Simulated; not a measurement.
## LaCoSi (P4/nmm): electron–phonon coupling and resistivity

Aim: how strongly do electrons couple to phonons in LaCoSi (P4/nmm), and what resistivity does that give?

Program: an electronic-structure code. Level of theory: DFT PBEsol, scalar-relativistic, plane waves, PAW; PAW set soft_1. Results are calculated unless marked as measured.

**Measured values to reproduce.**

“Temperature - pressure phase diagram of CeCoSi: Pressure induced high-temperature phase” (2013, arxiv:1311.0130) quotes from earlier work for LaCoSi (reference compound for phonon subtraction): Sommerfeld coefficient γ (electronic specific heat coefficient of the nonmagnetic reference) 14.5 mJ/(mol K²).

This is a report of a sequence of runs, with most program output left out.

**1. The starting structure**

The structure is tetragonal, space group P4/nmm (No. 129). The conventional cell has a = 4.061 Å, b = 4.061 Å, c = 7.304 Å, α = 90.00°, β = 90.00°, γ = 90.00°. La has 4 Co at 3.01 Å and 5 Si at 3.08 to 3.35 Å nearest. Co has 4 Si at 2.32 Å and 4 Co at 2.87 Å and 4 La at 3.01 Å nearest. Nearest to Si lie 4 Co at 2.32 Å and 5 La at 3.08 to 3.35 Å. Farther neighbours are not listed.

**2. Relaxing cell and atoms**

Lattice constant and positions set the bands and the force constants, so the cell is relaxed first.

The input, input.yaml:

```yaml
crystal:
  lattice:
    - [4.06113066, 0.0, 0.0]
    - [0.0, 4.06113066, 0.0]
    - [0.0, 0.0, 7.30427839]
  atoms:
    - { symbol: La, position: [0.0, 0.5, 0.30481981] }
    - { symbol: La, position: [0.5, 0.0, 0.69518019] }
    - { symbol: Co, position: [0.0, 0.0, 0.0], spin: 0.4 }
    - { symbol: Co, position: [0.5, 0.5, 0.0], spin: 0.4 }
    - { symbol: Si, position: [0.0, 0.5, 0.84599804] }
    - { symbol: Si, position: [0.5, 0.0, 0.15400196] }
kpoints:
  mp_grid: { grid: [6, 6, 4] }
hamiltonian:
  xc: pbesol
  pseudopotentials: { kind: paw, paw: { folder: soft_1 }, xc_functional: pbe }
scf:
  occupations: { method: gaussian, width: 0.1 }
output:
  forces: true
  stress: true
  eigenvalues: true
  populations: true
magnetization:
  spin_polarized: true
relax:
  adjacent_minimum: "off"
  f_tol: 0.005
  max_steps: 80
  cell: { stress_tol: 0.05 }
```

Launch:

```console
$ dft run input.yaml --threads 8 --pin off --max-ram 20480MiB --backend cpu --events-out ev --progress --plain --runs-dir out
```

The job ended after 18 s (8 threads of INTEL XEON PLATINUM 8581C at 2.30GHz (Emerald Rapids), shared host; peak memory 0.83 GiB).

Relaxation path:

| step | energy less that of the first step (eV) | largest force component (eV/Å) | pressure (GPa) | volume (Å³) |
| --- | --- | --- | --- | --- |
| 1 | 0.0000 | 0.1109 | -2.69 | 120.47 |
| 2 | -0.0288 | 0.1945 | 1.31 | 110.07 |
| 3 | -0.0658 | 0.0723 | -0.38 | 115.09 |
| 4 | -0.0676 | 0.0838 | -0.78 | 115.04 |
| 5 | -0.0702 | 0.0153 | -0.13 | 114.39 |
| 6 | -0.0704 | 0.0142 | -0.03 | 114.35 |
| 7 | -0.0704 | 0.0002 | 0.01 | 114.35 |
| 8* | -0.0693 | 0.0003 | 0.01 | 114.35 |

Relaxation steps marked * repeat the geometry before them on a plane-wave basis chosen anew for their cell, so energy and pressure can jump there.

The run keeps the 16 symmetry operations that it works with, so distortions that break them were not tested.

| conventional cell, symmetrised | before | after | change |
| --- | --- | --- | --- |
| a (Å) | 4.061 | 3.976 | -2.1 % |
| b (Å) | 4.061 | 3.976 | -2.1 % |
| c (Å) | 7.304 | 7.232 | -1.0 % |
| volume (Å³/atom) | 20.08 | 19.06 | -5.1 % |

The atoms that moved most (Å, as changes of fractional coordinates times the final cell):

| atom | dx | dy | dz | length |
| --- | --- | --- | --- | --- |
| La1 | 0.000 | 0.000 | 0.069 | 0.069 |
| La2 | 0.000 | 0.000 | -0.069 | 0.069 |
| Si5 | 0.000 | 0.000 | -0.047 | 0.047 |
| Si6 | 0.000 | 0.000 | 0.047 | 0.047 |

The relaxed structure:

```xyz
6
Lattice="3.9764 0.0000 0.0000 0.0000 3.9764 0.0000 0.0000 0.0000 7.2319" Properties=species:S:1:pos:R:3 pbc="T T T"
La    0.0000    1.9882    2.2733
La    1.9882    0.0000    4.9587
Co    0.0000    0.0000    0.0000
Co    1.9882    1.9882    0.0000
Si    0.0000    1.9882    6.0711
Si    1.9882    0.0000    1.1608
```

This step gave:

```
magnetization          : 0.4270 μB
absolute magnetization : 0.6839 μB
site moments           : -0.01446, -0.01446, 0.2744, 0.2744, -0.007010, -0.007010 μB
pressure               : 0.007991 GPa
volume per atom        : 19.06 Å³/atom
metallic on mesh       : yes
gap on the k-mesh      : 0 eV
```

The largest force is now 3.1e-4 eV/Å and the largest stress component 0.0095 GPa.

**3. Tight relaxation**

Residual forces and stress shift phonon frequencies, so the cell is relaxed again, with tight thresholds and the mesh and smearing of this input.

input.yaml, the sections that differ from step 2:

```yaml
crystal:
  lattice:
    - [3.9763544418, 0.0, 0.0]
    - [0.0, 3.9763544418, 0.0]
    - [0.0, 0.0, 7.231939387]
  atoms:
    - { symbol: La, position: [0.0, 0.5, 0.314335814] }
    - { symbol: La, position: [0.5, 0.0, 0.685664186] }
    - { symbol: Co, position: [0.0, 0.0, 0.0], spin: 0.3 }
    - { symbol: Co, position: [0.5, 0.5, 0.0], spin: 0.3 }
    - { symbol: Si, position: [0.0, 0.5, 0.8394885877] }
    - { symbol: Si, position: [0.5, 0.0, 0.1605114123] }
kpoints:
  mp_grid: { grid: [8, 8, 4] }
scf:
  occupations: { method: gaussian, width: 0.15 }
relax:
  adjacent_minimum: "off"
  f_tol: 0.001
  max_steps: 60
  cell: { stress_tol: 0.01 }
# hamiltonian, output, magnetization: as in step 2
```

The job ended after 20 s (8 threads; peak memory 0.86 GiB).

The steps of the relaxation:

| step | energy less that of the first step (eV) | largest force component (eV/Å) | pressure (GPa) | volume (Å³) |
| --- | --- | --- | --- | --- |
| 1 | 0.0000 | 0.0279 | 0.13 | 114.35 |
| 2 | -0.0003 | 0.0190 | -0.07 | 114.59 |
| 3 | -0.0004 | 0.0070 | -0.01 | 114.55 |
| 4 | -0.0005 | 0.0036 | 0.02 | 114.48 |
| 5 | -0.0005 | 0.0036 | -0.02 | 114.52 |
| 6 | -0.0005 | 0.0001 | 0.00 | 114.50 |
| 7 | -0.0005 | 0.0001 | 0.00 | 114.50 |

The log counts 1 steps on a newly chosen plane-wave basis, not all of them marked here; energy and pressure can jump at such steps.

| conventional cell, symmetrised | before | after | change |
| --- | --- | --- | --- |
| a (Å) | 3.976 | 3.986 | +0.2 % |
| b (Å) | 3.976 | 3.986 | +0.2 % |
| c (Å) | 7.232 | 7.207 | -0.3 % |
| volume (Å³/atom) | 19.06 | 19.08 | +0.1 % |

Final coordinates:

```xyz
6
Lattice="3.9859 0.0000 0.0000 0.0000 3.9859 0.0000 0.0000 0.0000 7.2068" Properties=species:S:1:pos:R:3 pbc="T T T"
La    0.0000    1.9929    2.2655
La    1.9929    0.0000    4.9413
Co    0.0000    0.0000    0.0000
Co    1.9929    1.9929    0.0000
Si    0.0000    1.9929    6.0517
Si    1.9929    0.0000    1.1552
```

This step gave:

```
magnetization          : 0.5350 μB
absolute magnetization : 0.7759 μB
site moments           : -0.01287, -0.01287, 0.3233, 0.3233, -0.006873, -0.006873 μB
pressure               : 2.53e-4 GPa
volume per atom        : 19.08 Å³/atom
```

The largest force is now 9.9e-5 eV/Å and the largest stress component 0.0013 GPa, small enough for phonons.

**4. Phonons: q 2×2×1, k 4×4×2**

Couplings are defined for a stable lattice alone, so phonons come first.

The input, input.yaml:

```yaml
crystal:
  lattice:
    - [3.9858771026, 0.0, 0.0]
    - [0.0, 3.9858771026, 0.0]
    - [0.0, 0.0, 7.2068415214]
  atoms:
    - { symbol: La, position: [0.0, 0.5, 0.3143551359] }
    - { symbol: La, position: [0.5, 0.0, 0.6856448641] }
    - { symbol: Co, position: [0.0, 0.0, 0.0], spin: 0.36 }
    - { symbol: Co, position: [0.5, 0.5, 0.0], spin: 0.36 }
    - { symbol: Si, position: [0.0, 0.5, 0.8397099113] }
    - { symbol: Si, position: [0.5, 0.0, 0.1602900887] }
kpoints:
  mp_grid: { grid: [4, 4, 2] }
hamiltonian:
  xc: pbesol
  pseudopotentials: { kind: paw, paw: { folder: soft_1 }, xc_functional: pbe }
scf:
  occupations: { method: gaussian, width: 0.15 }
output:
  eigenvalues: true
  populations: true
magnetization:
  spin_polarized: true
phonons:
  method: dfpt
  qmesh: [2, 2, 1]
  temperatures: { t_max: 1000, t_step: 50 }
  qpath:
    path:
      - [[0.0, 0.0, 0.0], [0.0, 0.5, 0.0], [0.5, 0.5, 0.0], [0.0, 0.0, 0.0], [0.0, 0.0, 0.5], [0.0, 0.5, 0.5], [0.5, 0.5, 0.5], [0.0, 0.0, 0.5]]
      - [[0.0, 0.5, 0.0], [0.0, 0.5, 0.5]]
      - [[0.5, 0.5, 0.0], [0.5, 0.5, 0.5]]
    npoints: 10
```

It took 51 s on 8 threads; peak memory 2.2 GiB.

Numbers from this step:

```yaml
magnetization: 0.4207 μB
absolute_magnetization: 0.5976 μB
site_moments: -0.008539, -0.008539, 0.2514, 0.2514, -0.006107, -0.006107 μB
zero_point_energy: 0.2302 eV/cell
share_of_imaginary_modes_in_the_plain_interpolation_between_solved_wavevectors: 0
highest_frequency_solved_or_plainly_interpolated: 363.6 cm⁻¹
debye_temperature_second_moment: 431 K
```

Solved on the 2×2×1 mesh alone; all other wavevectors are interpolated, and an axis with one point has no dispersion of its own. Phonon branches along the path, in cm⁻¹:

| point | branch 1 | branch 2 | branch 3 | branch 4 | branch 15 | branch 16 | branch 17 | branch 18 |
| --- | --- | --- | --- | --- | --- | --- | --- | --- |
| Γ | 0 | 0 | 0 | 101 | 354 | 354 | 364 | 364 |
| halfway | 62 | 69 | 87 | 95 | 353 | 355 | 359 | 362 |
| X | 87 | 87 | 110 | 110 | 352 | 352 | 357 | 357 |
| halfway | 87 | 87 | 102 | 102 | 351 | 351 | 357 | 357 |
| M | 92 | 92 | 93 | 93 | 348 | 348 | 354 | 354 |
| halfway | 78 | 83 | 88 | 98 | 354 | 355 | 357 | 360 |
| Γ | 0 | 0 | 0 | 101 | 354 | 354 | 364 | 364 |
| halfway | 19 | 19 | 29 | 98 | 354 | 354 | 364 | 364 |
| Z | 28 | 28 | 44 | 95 | 354 | 354 | 364 | 364 |
| halfway | 55 | 68 | 73 | 106 | 353 | 355 | 360 | 361 |
| R | 93 | 93 | 103 | 103 | 352 | 352 | 357 | 357 |
| halfway | 92 | 92 | 102 | 102 | 351 | 351 | 357 | 357 |
| A | 93 | 93 | 102 | 102 | 348 | 348 | 354 | 354 |
| halfway | 76 | 81 | 86 | 102 | 354 | 355 | 357 | 360 |
| Z | 28 | 28 | 44 | 95 | 354 | 354 | 364 | 364 |
| jump to X | 87 | 87 | 110 | 110 | 352 | 352 | 357 | 357 |
| halfway | 89 | 89 | 107 | 107 | 352 | 352 | 357 | 357 |
| R | 93 | 93 | 103 | 103 | 352 | 352 | 357 | 357 |
| jump to M | 92 | 92 | 93 | 93 | 348 | 348 | 354 | 354 |
| halfway | 93 | 93 | 95 | 95 | 348 | 348 | 354 | 354 |
| A | 93 | 93 | 102 | 102 | 348 | 348 | 354 | 354 |

Among the solved wavevectors the lowest mode, translations apart, is 87.1 cm⁻¹, so these are real on this k mesh.

**5. Electron–phonon run: q 2×2×1, k 4×4×2, scattering 8×8×8**

The cheapest meshes give a first estimate and the cost of a run.

input.yaml: that of step 4 with these lines changed.

```diff
@@ -34 +34,5 @@
     npoints: 10
+  electrical_resistivity:
+    mesh: [8, 8, 8]
+    temperatures: [20.0, 50.0, 80.0, 100.0, 150.0, 200.0, 273.0, 300.0, 400.0, 500.0, 600.0, 800.0]
+  electron_occupations: "off"
```

Elapsed: 1.9 min, on 8 threads; peak memory 2.4 GiB.

This step gave:

```
resistivity at 300 K                            : 33.31 μΩ cm, mean of the axes
resistivity times mean free path                : 21.7, 21.7, 40.68 × 10⁻¹⁶ Ω m² (xx, yy, zz)
coupling constant λ, spin up                    : 0.4421
coupling constant λ, spin down                  : 0.1153
log mean phonon energy ħω_log, spin up          : 18.03 meV
log mean phonon energy ħω_log, spin down        : 15.29 meV
density of states at the Fermi level, spin up   : 2.053 states/eV a spin and cell
density of states at the Fermi level, spin down : 0.7905 states/eV a spin and cell
transport coupling constant λ_tr, spin up       : 0.527, 0.527, 0.3356 (xx, yy, zz)
transport coupling constant λ_tr, spin down     : 0.1183, 0.1183, 0.1745 (xx, yy, zz)
Drude plasma energy, spin up                    : 2.308, 2.308, 1.616 eV (xx, yy, zz)
Drude plasma energy, spin down                  : 1.576, 1.576, 1.828 eV (xx, yy, zz)
```

Phonon-limited, linearised Boltzmann equation on a 8x8x8 mesh. Resistivity against temperature; values in μΩ cm:

| temperature (K) | along x | along z |
| --- | --- | --- |
| 20 | 0.0614 | 0.0882 |
| 50 | 1.42 | 2.19 |
| 80 | 4.12 | 6.08 |
| 100 | 6.26 | 9.04 |
| 150 | 12.0 | 17.0 |
| 200 | 17.8 | 25.1 |
| 273 | 26.2 | 36.8 |
| 300 | 29.4 | 41.2 |
| 400 | 41.1 | 57.3 |
| 500 | 53.1 | 73.6 |
| 600 | 65.5 | 90.2 |
| 800 | 91.1 | 124 |

Some states were left unconverged by the eigensolver. By its own test the run is not converged in the mesh. λ = 0.351 and 33.3 μΩ cm at 300 K. The run's own test puts 48 % between its two finest meshes on the component of the resistivity at 300 K that moves most, so it is not converged. By the run's own test λ of one spin channel moves by 34 % between its two finest scattering meshes.

**6. Coupling and resistivity: q 2×2×1, k 6×6×3, scattering 8×8×8**

The next rung changes the k mesh of the density and its response.

input.yaml: that of step 5 with these lines changed.

```diff
@@ -13,3 +13,3 @@
 kpoints:
-  mp_grid: { grid: [4, 4, 2] }
+  mp_grid: { grid: [6, 6, 3] }
 hamiltonian:
@@ -37,2 +37 @@
     temperatures: [20.0, 50.0, 80.0, 100.0, 150.0, 200.0, 273.0, 300.0, 400.0, 500.0, 600.0, 800.0]
-  electron_occupations: "off"
```

The mesh is denser.

Elapsed: 2.2 min, on 8 threads; peak memory 2.1 GiB; 15 min of CPU time.

Numbers from this step:

```
magnetization                                     : 0.4772 μB
absolute magnetization                            : 0.7209 μB
site moments                                      : -0.01326, -0.01326, 0.2958, 0.2958, -0.007084, -0.007084 μB
zero point energy                                 : 0.2332 eV/cell
highest frequency, solved or plainly interpolated : 364.1 cm⁻¹
Debye temperature (second moment)                 : 435 K
resistivity at 300 K                              : 35.24 μΩ cm, mean of the axes
resistivity times mean free path                  : 23.04, 23.04, 39.03 × 10⁻¹⁶ Ω m² (xx, yy, zz)
coupling constant λ, spin up                      : 0.3815
coupling constant λ, spin down                    : 0.04665
log mean phonon energy ħω_log, spin up            : 18.87 meV
log mean phonon energy ħω_log, spin down          : 16.63 meV
density of states at the Fermi level, spin up     : 1.992 states/eV a spin and cell
density of states at the Fermi level, spin down   : 4.28 states/eV a spin and cell
transport coupling constant λ_tr, spin up         : 0.4665, 0.4665, 0.3131 (xx, yy, zz)
transport coupling constant λ_tr, spin down       : 0.2338, 0.2338, 0.2489 (xx, yy, zz)
```

One curve a spin channel. Eliashberg function α²F against phonon energy:

| phonon energy (meV) | α²F up | α²F tr up | α²F down | α²F tr down |
| --- | --- | --- | --- | --- |
| 2 | 2.3e-4 | 1.2e-4 | 1.0e-4 | 1.3e-4 |
| 4 | 0.00445 | 0.00266 | 5.8e-4 | 0.00135 |
| 6 | 0.0181 | 0.0145 | 0.00225 | 0.00619 |
| 8 | 0.0379 | 0.0434 | 0.00451 | 0.0206 |
| 10 | 0.0592 | 0.0744 | 0.00996 | 0.0555 |
| 12 | 0.115 | 0.150 | 0.0161 | 0.105 |
| 14 | 0.133 | 0.156 | 0.0363 | 0.133 |
| 16 | 0 | 0 | 0 | 0 |
| 18 | 0.0918 | 0.105 | 0.00831 | 0.0237 |
| 20 | 0.604 | 0.669 | 0.0927 | 0.503 |
| 22 | 0.0446 | 0.0490 | 0.00428 | 0.0340 |
| 24 | 0.0644 | 0.0712 | 0.0222 | 0.127 |
| 26 | 0.931 | 0.864 | 0.0168 | 0.123 |
| 28 | 0 | 0 | 0 | 0 |
| 30 | 0 | 0 | 0 | 0 |
| 32 | 0 | 0 | 0 | 0 |
| 34 | 0 | 0 | 0 | 0 |
| 36 | 0 | 0 | 0 | 0 |
| 38 | 0 | 0 | 0 | 0 |
| 40 | 0.148 | 0.153 | 0.0157 | 0.106 |
| 42 | 0.0193 | 0.0255 | 0.00428 | 0.0328 |
| 44 | 0.0892 | 0.101 | 0.00402 | 0.0257 |

Resistivity, by row:

| T (K) | ρ_xx (μΩ cm) | ρ_yy | ρ_zz | ρ by Ziman's lowest order, mean | ρ by relaxation times, mean | within 2 % of the coarser mesh |
| --- | --- | --- | --- | --- | --- | --- |
| 20 | 0.05299 | 0.05299 | 0.07329 | 0.1373 | 0.08198 | no |
| 50 | 1.573 | 1.573 | 1.9 | 2.475 | 1.69 | no |
| 80 | 4.955 | 4.955 | 5.466 | 6.506 | 4.961 | no |
| 100 | 7.66 | 7.66 | 8.234 | 9.532 | 7.551 | no |
| 150 | 14.65 | 14.65 | 15.7 | 17.42 | 14.44 | no |
| 200 | 21.32 | 21.32 | 23.32 | 25.3 | 21.24 | no |
| 273 | 30.46 | 30.46 | 34.31 | 36.62 | 30.77 | no |
| 300 | 33.7 | 33.7 | 38.31 | 40.76 | 34.19 | no |
| 400 | 45.4 | 45.4 | 53.06 | 56 | 46.61 | no |
| 500 | 56.89 | 56.89 | 67.81 | 71.29 | 58.88 | no |
| 600 | 68.44 | 68.44 | 82.71 | 86.88 | 71.24 | no |
| 800 | 92.14 | 92.14 | 113 | 119.8 | 96.53 | no |

By its own test the run is not converged in the mesh. λ = 0.153 and 35.2 μΩ cm at 300 K, against 0.351 and 33.3 in the run with q 2×2×1, k 4×4×2, scattering 8×8×8 (-56.4 % and +5.8 %). The run's own test puts 40 % between its two finest meshes on the component of the resistivity at 300 K that moves most, more than that change; on the next coarser mesh the mean ρ changes by -3.9 % between the two runs, against +5.8 % on the finest. By the run's own test λ of one spin channel moves by 31 % between its two finest scattering meshes.

(Continued in part 2 of 2.)

[Logs are printed without paths, hosts, clocks, repeated set-up lines and the standing remarks that a program may print on its own settings, such as how far it seeks lower states.]

[Hosts, paths, dates, database ids (printed as entryN), source tags and the programs' standing remarks are cut or masked in the printed files.]
